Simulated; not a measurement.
Rows from a G0W0 calculation on WO3 (P6/mmm) (G0W0 on LDA, plane waves, PAW; 6×6×6 mesh, 1242 empty bands, screening to 210 eV, hard PAW files), in eV. Spin-orbit coupling is left out.

| row | Σx | Σc | Vxc | Z |
| --- | --- | --- | --- | --- |
| A | -17.47 | -4.99 | -23.04 | 0.68 |
| B | -26.18 | 4.45 | -21.45 | 0.67 |
| C | -15.69 | -4.35 | -20.63 | 0.76 |
| D | -25.71 | 4.30 | -21.13 | 0.67 |
| E | -15.60 | -4.25 | -20.43 | 0.76 |
| F | -17.42 | -4.39 | -22.46 | 0.73 |

Which rows are filled states and which are empty ones, and how can one tell?

Filled: B and D. Empty: A, C, E and F. The sign of Σc tells: for a filled state bare exchange, which holds its interaction with itself, lies below Vxc (Σx − Vxc is -4.6 eV or lower here) and screening gives part back as a positive Σc. For an empty state Σx lies above Vxc (+4.8 eV or more) and the Coulomb hole leaves Σc negative.

Cost of the run (G0W0, LDA, WO3, 12 atoms, k-mesh 6×6×6, cutoff 930 eV, 1242 empty bands, screening cutoff 210 eV, contour deformation): 15 min of wall time on 1 × NVIDIA GB200 (shared by up to 2 runs) with 16 threads of Arm Neoverse V2, shared host.

[Runs of the session that timed out or met a known fault of the program may be left out.]

[Cells called generated may have been cut or substituted from an entry of the Crystallography Open Database or the Materials Project.]

[Hosts, paths, dates, database ids (printed as entryN), source tags and the programs' standing remarks are cut or masked in the printed files.]
